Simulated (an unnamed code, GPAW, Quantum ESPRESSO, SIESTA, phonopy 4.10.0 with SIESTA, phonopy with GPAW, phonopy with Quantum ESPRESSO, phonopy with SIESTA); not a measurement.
# ZnS (F-43m): zone-centre modes from displaced atoms, part 3 of 3

Wanted: relaxed cell and Γ modes of ZnS (F-43m), from more than one program.

unnamed code; DFT PBE, scalar-relativistic, plane waves, PAW (first level; the others are named where they enter).

So far, highest optical zone-centre mode (no LO-TO term) (cm⁻¹): step 5 (linear response in the unnamed code, PBE) 260; step 7 (from forces to phonons, Quantum ESPRESSO PBE) 261; step 10 (from forces to phonons, GPAW PBE) 264.

The database entry behind the starting cell differs from later determinations by our own check (about 0.1 % short), so it need not match the best structure at ambient conditions.

**13. From forces to phonons, SIESTA PBE TZP**

Level of this step: DFT PBE, numerical atomic orbitals (TZP), PseudoDojo norm-conserving pseudopotentials converted to PSML (phonopy 4.10.0 with SIESTA).

File phonons.py:

```python
import numpy as np
import phonopy

ph = phonopy.load('phonopy_disp.yaml', produce_fc=False, is_nac=False)
f = np.load('forces.npy')
ph.forces = f - f.mean(axis=1, keepdims=True)
ph.produce_force_constants()
ph.symmetrize_force_constants()
ph.run_qpoints([[0, 0, 0]])
print('THz', np.round(ph.qpoints.frequencies[0], 3))
ph.set_irreps([0, 0, 0], degeneracy_tolerance=0.05)
ph.show_irreps()
```

On the command line:

```bash
> python phonons.py
```

What it wrote:

```text
THz [-0.     0.     0.     8.283  8.283  8.283]

-------------------------------
  Irreducible representations
-------------------------------
q-point: [0. 0. 0.]
Point group: -43m
Point group at q-point: -43m

Original rotation matrices:

     1         2         3         4         5         6
 --------  --------  --------  --------  --------  --------
  1  0  0  -1 -1 -1   0  1  0   0  0  1   0  0  1   1  0  0
  0  1  0   0  0  1   1  0  0  -1 -1 -1  -1 -1 -1   0  1  0
  0  0  1   1  0  0  -1 -1 -1   0  1  0   1  0  0  -1 -1 -1

     7         8         9        10        11        12
 --------  --------  --------  --------  --------  --------
[...]
13        14        15        16        17        18
 --------  --------  --------  --------  --------  --------
[...]
19        20        21        22        23        24
[...]
Transformation matrix:

-0.500  0.000 -0.500
 0.000  0.500  0.500
 0.500  0.500  0.000

Rotation matrices after transformation matrix:

     E        S4        C2        S4        C2        sgd
[...]
C2        sgd       C3        sgd       C3        S4
[...]
C3        sgd       C3        S4        C3        S4
 --------  --------  --------  --------  --------  --------
[...]
C3        sgd       C3        sgd       C3        S4
 --------  --------  --------  --------  --------  --------
[...]
0  0  1   0  0 -1   0  0 -1   0  0  1   0  0 -1   0  0  1
 -1  0  0   0 -1  0   1  0  0   0  1  0  -1  0  0   0 -1  0

Character table:

  1 (  -0.000): T2
    ( 3,   0.0) ( 1, 180.0) ( 1, 180.0) ( 1, 180.0) ( 1, 180.0) ( 1,   0.0)
    ( 1, 180.0) ( 1,   0.0) ( 0,   0.0) ( 1,   0.0) ( 0,   0.0) ( 1, 180.0)
    ( 0,   0.0) ( 1,   0.0) ( 0,   0.0) ( 1, 180.0) ( 0,   0.0) ( 1, 180.0)
[...]
4 (   8.283): T2
[...]
( 0,   0.0) ( 1,   0.0) ( 0,   0.0) ( 1, 180.0) ( 0,   0.0) ( 1, 180.0)
    ( 0,   0.0) ( 1,   0.0) ( 0,   0.0) ( 1,   0.0) ( 0,   0.0) ( 1, 180.0)
```

Numbers from this step:

* highest optical zone-centre mode (no LO-TO term): 276.3 cm⁻¹
* lowest optical zone-centre mode: 276.3 cm⁻¹

No LO-TO term; unit eigenvectors of the mass-weighted matrix. The modes at Γ (shares of kinetic energy by element, %):

| mode | frequency (cm⁻¹) | symmetry | Zn % | S % |
| --- | --- | --- | --- | --- |
| 1 | 0.0 | T2 | 67 | 33 |
| 2 | 0.0 | T2 | 67 | 33 |
| 3 | 0.0 | T2 | 67 | 33 |
| 4 | 276.3 | T2 | 33 | 67 |
| 5 | 276.3 | T2 | 33 | 67 |
| 6 | 276.3 | T2 | 33 | 67 |

The highest optical mode goes from 260 cm⁻¹ in the first level to 276 cm⁻¹ in the same cell.

**14. Side by side: unnamed-code PBE and SIESTA PBE TZP**

Numbers from this step:

```
root-mean-square difference : 16.3 cm⁻¹
largest difference          : 16.3 cm⁻¹
```

Optical modes, paired by symmetry label. Frequencies side by side, by row:

| q (reciprocal lattice) | mode | unnamed-code PBE (cm⁻¹) | SIESTA PBE TZP (cm⁻¹) |
| --- | --- | --- | --- |
| 0 0 0 | 4 | 260 | 276.3 |
| 0 0 0 | 5 | 260 | 276.3 |
| 0 0 0 | 6 | 260 | 276.3 |

The largest difference on the solved modes is 16.3 cm⁻¹, 6.3 % of the first level's highest frequency, on a mode that goes from 260 to 276 cm⁻¹.

**15. All levels side by side**

Results are set side by side.

Optical modes at the zone centre, no LO-TO term. Levels:

| level | volume (Å³/atom) | highest (cm⁻¹) | median (cm⁻¹) | lowest optical (cm⁻¹) | imaginary modes | CPU time (s) |
| --- | --- | --- | --- | --- | --- | --- |
| unnamed-code PBE | 20.16 | 260 | 260 | 260 | 0 | 26.9 |
| Quantum ESPRESSO PBE SSSP efficiency 60 | 20.16 | 260.7 | 260.7 | 260.7 | 0 | – |
| GPAW PBE 600 | 20.16 | 263.6 | 263.6 | 263.6 | 0 | – |
| SIESTA PBE TZP | 20.16 | 276.3 | 276.3 | 276.3 | 0 | – |

The highest mode spans 260.0 to 276.3 cm⁻¹ over the rows.

**16. Results**

| Item | Value |
| --- | --- |
| space group after relaxation | F-43m |
| volume per atom | 20.2 Å³ |
| gap on the k-mesh | 2.01 eV |
| highest and lowest optical mode, unnamed-code PBE | 260 and 260 cm⁻¹ |
| highest and lowest optical mode, Quantum ESPRESSO PBE SSSP efficiency 60 | 261 and 261 cm⁻¹ |
| highest and lowest optical mode, GPAW PBE 600 | 264 and 264 cm⁻¹ |
| highest and lowest optical mode, SIESTA PBE TZP | 276 and 276 cm⁻¹ |
| highest optical zone-centre mode (no LO-TO term) (first level) | 260.0 cm⁻¹ |

With unnamed-code PBE the optical modes of ZnS at the zone centre lie at 260 cm⁻¹, so it is stable at Γ. Without the LO-TO term the highest polar mode is the transverse one. In the first level's cell, Quantum ESPRESSO PBE SSSP efficiency 60 misses unnamed-code PBE by 0.25 %, and SIESTA PBE TZP, the farthest, misses it by 6.3 % of its highest frequency (root mean square). Of the further levels Quantum ESPRESSO PBE SSSP efficiency 60 and GPAW PBE 600 stand closest, 1.1 % apart by the same measure. The unnamed code's log warns that its response is not converged in the k mesh. Where modes are paired by rank, a crossing of modes can hide larger changes than these shares show. No row of the table has an imaginary mode at the zone centre; other wavevectors were not solved. No LO-TO term was added to the displaced-cell results, so polar modes near Γ lack their splitting. These are harmonic frequencies at zero temperature: anharmonic shifts and linewidths and thermal expansion are left out. The unnamed code's log warns that force constants on this k mesh are to be taken as unconverged.

Comparison with the measured values:

| quantity | measured | PBE |
| --- | --- | --- |
| lattice constant a (Å) | 5.411 | 5.444 (+0.6 %) |
| band gap (direct gap) (eV) | 3.85 | 2.01 (-1.84 eV) |

Measured values from pmc:11595366 (2024) and arxiv:0911.5022 (2009).

**Verdict.** The lattice constant a is off by +0.6 %: good agreement. The band gap is off by -1.84 eV: a clear miss. Local and semilocal functionals usually give gaps below the measured ones. Zero-point and thermal motion shift the measured gap. The grades are ours: good and fair within 0.7 and 1.5 % for the lattice constant a. Zero-point motion and thermal expansion are not in the computed lattice constants. As a rule both would widen the computed cell, so the excess over experiment is if anything larger than shown. Limits of convergence are named above.

Wall times in the study that this comes from, which may hold more runs than are used here (PBE, ZnS, 2 atoms), on shared hosts:

| program | run | k-mesh | cutoff | basis | supercell | hardware | runs | wall time |
| --- | --- | --- | --- | --- | --- | --- | --- | --- |
| unnamed code | SCF | 6×6×6 | 420 eV | – | – | 2 threads of AMD EPYC 9R14 (Zen 4) | 1 | 1.5 s |
| unnamed code | cell relaxation | 8×8×8 | 420 eV | – | – | 2 threads of AMD EPYC 9R14 (Zen 4) | 2 | 2.1 to 2.3 s each |
| unnamed code | DFPT phonons | 8×8×8 | 420 eV | – | – | 2 threads of AMD EPYC 9R14 (Zen 4) | 1 | 14 s |

[Host names and launcher messages were left out of these logs when they were recorded.]

[Logs are printed without paths, hosts, clocks, repeated set-up lines and the standing remarks that a program may print on its own settings, such as how far it seeks lower states.]

[Hosts, paths, dates, database ids (printed as entryN), source tags and the programs' standing remarks are cut or masked in the printed files.]

[This study's Quantum ESPRESSO runs used version 7.5.]
